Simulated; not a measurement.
# How many bands does the GW gap of ZrSiO4 (I4_1/a) need?, part 2 of 2

Aim: see how the G0W0 gap of ZrSiO4 (I4_1/a) on LDA moves with empty bands and screening cutoff, and what each rung costs.

G0W0 on LDA, plane waves, PAW; PAW set soft_1. Known limits of the many-body steps: not at the basis limit; no spin-orbit coupling.

So far. Step 4 (645 empty bands, screening to 180 eV): Against the run with 4×4×4 mesh, 300 empty bands, screening to 108 eV, PAW set soft_1 files, the gap moves by +0.09 eV.

### Step 5. Changing the frequency model: 4×4×4 mesh, 645 empty bands, screening to 180 eV, plasmon pole, PAW set soft_1 files

A plasmon pole stands in for the full frequency dependence of the screening; this run shows what that costs in accuracy.

input.yaml

```yaml
crystal:
  lattice:
    - [-2.367, 2.367, 5.255]
    - [2.367, -2.367, 5.255]
    - [2.367, 2.367, -5.255]
  atoms:
    - { symbol: Zr, position: [0.5, 0.5, 0.0] }
    - { symbol: Zr, position: [0.25, 0.75, 0.5] }
    - { symbol: Si, position: [0.0, 0.0, 0.0] }
    - { symbol: Si, position: [0.75, 0.25, 0.5] }
    - { symbol: O, position: [0.2361083214, 0.3372749284, 0.418082144] }
    - { symbol: O, position: [0.0872749284, 0.1691927844, 0.601166607] }
    - { symbol: O, position: [0.9191927844, 0.8180261774, 0.581917856] }
    - { symbol: O, position: [0.5680261774, 0.4861083214, 0.398833393] }
    - { symbol: O, position: [0.5138916786, 0.9127250716, 0.081917856] }
    - { symbol: O, position: [0.6627250716, 0.0808072156, 0.898833393] }
    - { symbol: O, position: [0.8308072156, 0.4319738226, 0.918082144] }
    - { symbol: O, position: [0.1819738226, 0.7638916786, 0.101166607] }
kpoints:
  mp_grid: { grid: [4, 4, 4] }
hamiltonian:
  xc: lda
  pseudopotentials: { kind: paw, paw: { folder: soft_1 }, xc_functional: pbe }
scf:
  occupations: { method: fixed }
gw:
  n_empty_bands: 645
  ecut_chi: 180.0
  qp_bands: [v4, c4]
  qp_kpoints: band_edges
  screening: { model: godby_needs }
```

Run with:

```sh
$ dft run input.yaml --threads 3 --pin off --max-ram 92160MiB --backend cuda --events-out ev --progress --plain --runs-dir out --devices 1 --max-vram 13GiB
```

Numbers of over 12 decimals in the logs are rounded to 6 here.

The log of the run:

```text
GPUs: using 1 of 1 available (devices: 1).
[...]
GPU FFT provider: cuFFT
GPU libraries: cuBLAS 13.8.2, cuFFT 12.4.0, cuSOLVER 12.3.4
Crystal: 12 atoms, lattice volume = 117.769 Å³
Basis set: ecut = 420 eV, 2273 PW (Γ)
Bands: 52, of which v1, the nominal top of the filled ones, is band 40 counted from 1 (39 counted from 0)
Symmetry: 8 space group operations
[...]
k-points: 14 of 64
[...]
0    44     15.6502   -12.4244    -5.2153   -19.1456  0.8253    17.1672    17.1559  root
[...]
13    41     14.2739   -11.3737    -5.4575   -18.3245  0.8275    15.7755    15.7672  root
    13    42     14.2739   -11.3737    -5.4575   -18.3245  0.8275    15.7755    15.7672  root
    13    43     15.5236   -12.7292    -5.3592   -19.6351  0.8237    17.0810    17.0702  root
    13    44     15.5236   -12.7292    -5.3592   -19.6351  0.8237    17.0810    17.0702  root
[key lines of the parts left out:]
SCF converged after 8 iterations
Free energy (F): -13832.932732 eV
Fermi energy:    9.749358 eV
```

Elapsed: 2.7 min, on 1 × NVIDIA H100 80GB HBM3 (shared by 6 runs) with 3 threads of AMD EPYC 7R13 (Zen 3), shared host; peak memory 5.9 GiB; 6.1 min of CPU time.

This step gave:

* bands summed: 685
* plasmon-pole fit frequency: 30.60 eV
* RPA ε∞ on this mesh (eigenvalues): 4.391, 4.454, 4.454
* plane waves in the screening matrix: 631
* G0W0 gap on the mesh: 6.359 eV
* k of the valence top: 0, 0, 0
* k of the conduction bottom: 0, 0.25, -0.5
* starting gap on the mesh: 4.231 eV
* least direct G0W0 gap on the computed points: 6.465 eV

Against the run with 4×4×4 mesh, 645 empty bands, screening to 180 eV, PAW set soft_1 files, the gap moves by +0.008 eV.

### Step 6. Changing the files and raising the bands: 4×4×4 mesh, 957 empty bands, screening to 234 eV, hard PAW files

Other atomic data (hard PAW) test the pseudisation: the cutoff goes from 420 to 930 eV, with the same valence electrons. Bands and screening cutoff change too, so the step is no clean test of the files.

This step: G0W0 on LDA, plane waves, PAW.

input.yaml: that of step 5 with these lines changed.

```diff
@@ -22,3 +22,3 @@
   xc: lda
-  pseudopotentials: { kind: paw, paw: { folder: soft_1 }, xc_functional: pbe }
+  pseudopotentials: { kind: paw, source: dft }
 scf:
@@ -26,6 +26,6 @@
 gw:
-  n_empty_bands: 645
-  ecut_chi: 180.0
+  n_empty_bands: 957
+  ecut_chi: 234.0
   qp_bands: [v4, c4]
   qp_kpoints: band_edges
-  screening: { model: godby_needs }
+  screening: { model: contour_deformation }
```

The log of the run:

```text
GPUs: using 1 of 1 available (devices: 1).
[...]
GPU FFT provider: cuFFT
GPU libraries: cuBLAS 13.8.2, cuFFT 12.4.0, cuSOLVER 12.3.4
Crystal: 12 atoms, lattice volume = 117.769 Å³
Basis set: ecut = 930 eV, 7623 PW (Γ)
Bands: 52, of which v1, the nominal top of the filled ones, is band 40 counted from 1 (39 counted from 0)
Symmetry: 8 space group operations
[...]
k-points: 14 of 64
[...]
0    44     15.6379   -12.4313    -5.4873   -19.1575  0.7922    16.8957    16.8767  root
[...]
13    41     14.2624   -11.3810    -5.6930   -18.3341  0.7947    15.5423    15.5224  root
    13    42     14.2624   -11.3810    -5.6930   -18.3341  0.7947    15.5423    15.5224  root
    13    43     15.5119   -12.7235    -5.6362   -19.6359  0.7900    16.8086    16.7881  root
    13    44     15.5119   -12.7235    -5.6362   -19.6359  0.7900    16.8086    16.7881  root
[key lines of the parts left out:]
SCF converged after 8 iterations
Free energy (F): -13834.016165 eV
Fermi energy:    9.738243 eV
```

Run time: 3.7 min. Hardware: 1 × NVIDIA H100 80GB HBM3 (shared by 6 runs) with 3 threads; peak memory 5 GiB; 6.8 min of CPU time.

This step gave:

| Property | Result |
| --- | --- |
| bands summed | 997 |
| RPA ε∞ on this mesh (eigenvalues) | 4.384, 4.447, 4.447 |
| plane waves in the screening matrix | 957 |
| G0W0 gap on the mesh | 6.444 eV |
| k of the valence top | 0, 0, 0 |
| k of the conduction bottom | 0, 0.25, -0.5 |
| starting gap on the mesh | 4.228 eV |
| least direct G0W0 gap on the computed points | 6.535 eV |

Against the run with 4×4×4 mesh, 645 empty bands, screening to 180 eV, PAW set soft_1 files, the gap moves by +0.09 eV.

### Step 7. Convergence and cost

Times are wall times on 1 × NVIDIA H100 80GB HBM3 (shared by 6 runs) with 3 threads of AMD EPYC 7R13 (Zen 3), shared host, good to a factor of about two.

| mesh | files | frequency | bands summed | cutoff (eV) | start (eV) | G0W0 (eV) | time | host memory (GiB) |
| --- | --- | --- | --- | --- | --- | --- | --- | --- |
| 4×4×4 | PAW set soft_1 | contour deformation | 146 | 54 | 4.231 | 6.399 | 31 s | 1.1 |
| 4×4×4 | PAW set soft_1 | contour deformation | 340 | 108 | 4.231 | 6.259 | 36 s | 1.4 |
| 4×4×4 | PAW set soft_1 | contour deformation | 685 | 180 | 4.231 | 6.351 | 68 s | 2.4 |
| 4×4×4 | PAW set soft_1 | plasmon pole | 685 | 180 | 4.231 | 6.359 | 2.7 min | 5.9 |
| 4×4×4 | hard PAW | contour deformation | 997 | 234 | 4.228 | 6.444 | 3.7 min | 5.0 |

How the two edges are built up, in eV (the quasiparticle level is the starting level plus Σx plus Σc less Vxc):

| run | edge | start | Σx | Σc | Vxc | Z | QP |
| --- | --- | --- | --- | --- | --- | --- | --- |
| 146 bands | valence top | 9.75 | -26.72 | 5.06 | -21.40 | 0.78 | 9.49 |
| 146 bands | conduction bottom | 13.98 | -11.10 | -4.83 | -17.84 | 0.81 | 15.89 |
| 340 bands | valence top | 9.75 | -26.72 | 4.79 | -21.40 | 0.77 | 9.23 |
| 340 bands | conduction bottom | 13.98 | -11.10 | -5.23 | -17.84 | 0.80 | 15.48 |
| 685 bands | valence top | 9.75 | -26.72 | 4.53 | -21.40 | 0.77 | 8.97 |
| 685 bands | conduction bottom | 13.98 | -11.10 | -5.40 | -17.84 | 0.80 | 15.32 |

### Step 8. Results

* 146 bands, 54 eV: 6.399 eV
* 340 bands, 108 eV: 6.259 eV
* 685 bands, 180 eV: 6.351 eV
* mesh and start: 4×4×4, LDA

**Reading.** From 146 to 685 bands the gap moves by −0.05 eV while the time grows 2.2-fold. Σc changes by −0.53 eV at the valence top and −0.57 eV at the conduction bottom, so the levels themselves move more than the gap between them. The gap turns back along the series, so no limit is drawn from it. The plasmon-pole model gives +0.01 eV against contour deformation, 0 % of the correction, and saved no time in this program. With hard PAW files and 997 bands the gap is 6.44 eV. The many-body steps are scalar-relativistic: spin-orbit coupling is not in them.

[Paths, hosts, dates, memory and timing lines, banners, echoed tables and standing remarks are left out of the program output.]

[Logs are printed without paths, hosts, clocks, repeated set-up lines and the standing remarks that a program may print on its own settings, such as how far it seeks lower states.]

[Runs of the session that timed out or met a known fault of the program may be left out.]

[Cells called generated may have been cut or substituted from an entry of the Crystallography Open Database or the Materials Project.]

[Hosts, paths, dates, database ids (printed as entryN), source tags and the programs' standing remarks are cut or masked in the printed files.]
